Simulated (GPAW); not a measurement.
# Optical spectrum of BN, level by level, part 2 of 2

How far do the settings move the optical read-outs of BN? The cell comes from an older database entry, whose edges can differ from later determinations, mostly by under a per cent.

GPAW 26.7.0; DFT, PBE, plane-wave PAW (GPAW data sets), scalar-relativistic, RPA, optical limit.

So far, electronic dielectric constant ε∞, mean over x, y and z (by symmetry where fewer were run): step 3 (dielectric function, RPA) 4.50.

The database entry behind the starting cell has ideal inner coordinates that were not refined, so it need not match the best structure at ambient conditions.

### 7. ALDA kernel with scissors of 0.5 eV

Level of this step: DFT, PBE, plane-wave PAW (GPAW data sets), scalar-relativistic, linear-response TDDFT with the ALDA kernel, optical limit (GPAW).

df.py

```python
from gpaw.response.df import DielectricFunction

df = DielectricFunction('full.gpw', frequencies={'type': 'nonlinear', 'domega0': 0.03, 'omega2': 8},
                        ecut=70,
                        eta=0.12,
                        nbands=24,
                        eshift=0.5,
                        txt='df.txt')
for direction in ['x', 'z']:
    df.get_dielectric_function(xc='ALDA', direction=direction, filename=f'df_{direction}.csv')
```

Started as:

```
$ OMP_NUM_THREADS=1 python df.py
```

Numbers of over 12 decimals in the logs are rounded to 6 here.

Log:

```text
Using integrator: PointIntegrator
NonLinearFrequencyDescriptor(from 0.000 to 57.539 eV, 483 points)
Nonperiodic BCs:  [False False False]
Using integrator: PointIntegrator
NonLinearFrequencyDescriptor(from 0.000 to 57.539 eV, 483 points)
Nonperiodic BCs:  [False False False]

Calculating chi0 body with:
    Ground state adapter containing:
    Number of spins: 1
    Number of kpoints: 1800
    Number of irreducible kpoints: 192
    Number of completely occupied states: 8
    Number of partially occupied states: 8

    Linear response parametrization:
    q_c: [0.0, 0.0, 0.0]
[...]
Calculating chi0 optical extensions with:
    Ground state adapter containing:
    Number of spins: 1
    Number of kpoints: 1800
    Number of irreducible kpoints: 192
    Number of completely occupied states: 8
    Number of partially occupied states: 8

    Linear response parametrization:
    Number of frequency points: 483
    Planewave cutoff: 70.0
    Number of bands: 24
    Number of planewaves: 35
    Broadening (eta): 0.12
Integrating chi0 head and wings.

Symmetries of q_c:
    Direct symmetries (Uq -> q): 6
    Indirect symmetries (TUq -> q): 6
In total 12 allowed symmetries.

192 groups of equivalent kpoints. 89.333333% reduction.

Integral kind: spectral function wings
```

Run time: 11 s. Hardware: 1 thread of Arm Neoverse V1, shared host; peak memory 0.3 GiB.

Numbers from this step:

```
electronic dielectric constant ε∞, mean over x, y and z (by symmetry where fewer were run) : 4.438
main peak of Im epsilon, first axis                                                        : 11.77 eV
```

The runs together, line E ∥ x. Im ε, E ∥ x against photon energy; read off at these points:

| photon energy (eV) | base run | ALDA kernel with scissors of 0.5 eV |
| --- | --- | --- |
| 0.00 | 0 | 0 |
| 0.50 | 0.00254 | 0.00233 |
| 1.00 | 0.00514 | 0.00470 |
| 1.50 | 0.00786 | 0.00717 |
| 2.00 | 0.0107 | 0.00979 |
| 2.50 | 0.0139 | 0.0126 |
| 3.00 | 0.0174 | 0.0157 |
| 3.50 | 0.0213 | 0.0192 |
| 4.00 | 0.0259 | 0.0233 |
| 4.50 | 0.0314 | 0.0279 |
| 5.00 | 0.0380 | 0.0335 |
| 5.50 | 0.0462 | 0.0403 |
| 6.00 | 0.0568 | 0.0489 |
| 6.50 | 0.0709 | 0.0599 |
| 7.00 | 0.0907 | 0.0747 |
| 7.50 | 0.121 | 0.0956 |
| 8.00 | 0.175 | 0.128 |
| 8.50 | 0.376 | 0.186 |
| 9.00 | 0.917 | 0.403 |
| 9.50 | 1.92 | 0.992 |
| 10.00 | 3.77 | 2.10 |
| 10.50 | 10.3 | 4.20 |
| 11.00 | 11.4 | 11.0 |
| 11.25 | 14.1 | 12.2 |
| 11.50 | 12.4 | 12.0 |
| 11.79 | 11.0 | 14.7 |
| 12.00 | 10.5 | 12.7 |
| 12.50 | 9.63 | 10.7 |
| 13.00 | 7.64 | 9.76 |
| 13.50 | 7.06 | 7.63 |

ε∞ goes from 4.50 to 4.44 and the main peak goes from 11.3 to 11.8 eV, at about the same cost with the bands' step included (this step alone took 11 s, against 9.1 s). Kernel and scissors change together here, so their effects are mixed.

### 8. ALDA kernel with scissors of 1 eV

Edit df.py of step 7 so:

```diff
@@ -6,3 +6,3 @@
                         nbands=24,
-                        eshift=0.5,
+                        eshift=1,
                         txt='df.txt')
```

Started as:

```
$ OMP_NUM_THREADS=1 python df.py
```

Log:

```text
Using integrator: PointIntegrator
NonLinearFrequencyDescriptor(from 0.000 to 57.539 eV, 483 points)
Nonperiodic BCs:  [False False False]
Using integrator: PointIntegrator
NonLinearFrequencyDescriptor(from 0.000 to 57.539 eV, 483 points)
Nonperiodic BCs:  [False False False]

Calculating chi0 body with:
    Ground state adapter containing:
    Number of spins: 1
    Number of kpoints: 1800
    Number of irreducible kpoints: 192
    Number of completely occupied states: 8
    Number of partially occupied states: 8

    Linear response parametrization:
    q_c: [0.0, 0.0, 0.0]
[...]
Calculating chi0 optical extensions with:
    Ground state adapter containing:
    Number of spins: 1
    Number of kpoints: 1800
    Number of irreducible kpoints: 192
    Number of completely occupied states: 8
    Number of partially occupied states: 8

    Linear response parametrization:
    Number of frequency points: 483
    Planewave cutoff: 70.0
    Number of bands: 24
    Number of planewaves: 35
    Broadening (eta): 0.12
Integrating chi0 head and wings.

Symmetries of q_c:
    Direct symmetries (Uq -> q): 6
    Indirect symmetries (TUq -> q): 6
In total 12 allowed symmetries.

192 groups of equivalent kpoints. 89.333333% reduction.

Integral kind: spectral function wings
```

Wall time 11 s (1 thread); peak memory 0.3 GiB.

Numbers from this step:

```
electronic dielectric constant ε∞, mean over x, y and z (by symmetry where fewer were run) : 4.315
main peak of Im epsilon, first axis                                                        : 12.26 eV
```

The runs together, line E ∥ x. Im ε, E ∥ x against photon energy; read off at these points:

```csv
photon energy (eV),base run,ALDA kernel with scissors of 1 eV
0.00,0,0
0.50,0.00254,0.00207
1.00,0.00514,0.00418
1.50,0.00786,0.00636
2.00,0.0107,0.00867
2.50,0.0139,0.0111
3.00,0.0174,0.0139
3.50,0.0213,0.0169
4.00,0.0259,0.0203
4.50,0.0314,0.0242
5.00,0.0380,0.0288
5.50,0.0462,0.0343
6.00,0.0568,0.0411
6.50,0.0709,0.0495
7.00,0.0907,0.0605
7.50,0.121,0.0753
8.00,0.175,0.0962
8.50,0.376,0.128
9.00,0.917,0.186
9.50,1.92,0.402
10.00,3.77,0.996
10.50,10.3,2.10
11.00,11.4,4.21
11.25,14.1,7.74
11.50,12.4,11.0
12.00,10.5,12.0
12.26,10.4,14.7
12.50,9.63,12.7
13.00,7.64,10.6
13.50,7.06,9.73
```

ε∞ goes from 4.50 to 4.32 and the main peak goes from 11.3 to 12.3 eV, at about the same cost with the bands' step included (this step alone took 11 s, against 9.1 s). Kernel and scissors change together here, so their effects are mixed.

### 9. The ladder

Times include the step that made the bands; memory is that of the last step alone.

Times are for 1 thread of Arm Neoverse V1, shared host. The series side by side:

| no. | run | electronic dielectric constant ε∞, mean over x, y and z (by symmetry where fewer were run) | time | memory (GiB) |
| --- | --- | --- | --- | --- |
| 1 | dielectric function, RPA | 4.500 | 68 s | 0.23 |
| 2 | scissors of 2 eV | 4.041 | 68 s | 0.23 |
| 3 | scissors of 3 eV | 3.855 | 68 s | 0.23 |
| 4 | ALDA kernel | 4.571 | 70 s | 0.3 |
| 5 | ALDA kernel with scissors of 0.5 eV | 4.438 | 70 s | 0.3 |
| 6 | ALDA kernel with scissors of 1 eV | 4.315 | 70 s | 0.3 |

### 10. Summary of results

| Item | Value |
| --- | --- |
| electronic dielectric constant ε∞, mean over x, y and z (by symmetry where fewer were run) (RPA) | 4.50 |
| main peak of Im epsilon, first axis | 11.3 eV |

What this shows: ε∞ moves most in “scissors of 3 eV” (-14 %), “scissors of 2 eV” (-10 %) and “ALDA kernel with scissors of 1 eV” (-4 %). On the mesh the gap is 5.19 eV and the least direct gap 8.33 eV, so on this mesh the band edges lie at different points. Across the runs of step 9 the electronic dielectric constant ε∞, mean over x, y and z (by symmetry where fewer were run) runs from 3.86 (scissors of 3 eV) to 4.57 (ALDA kernel). In the base spectrum excitons and phonon-assisted transitions are missing; PBE gaps are as a rule too small, which pulls the onset down and ε∞ up. The sum runs over mesh points, so small or evenly spaced maxima can still be ripples of the mesh.

[Machine, clock and banner lines and Python warnings are left out of the logs.]

[Logs are printed without paths, hosts, clocks, repeated set-up lines and the standing remarks that a program may print on its own settings, such as how far it seeks lower states.]

[Hosts, paths, dates, database ids (printed as entryN), source tags and the programs' standing remarks are cut or masked in the printed files.]
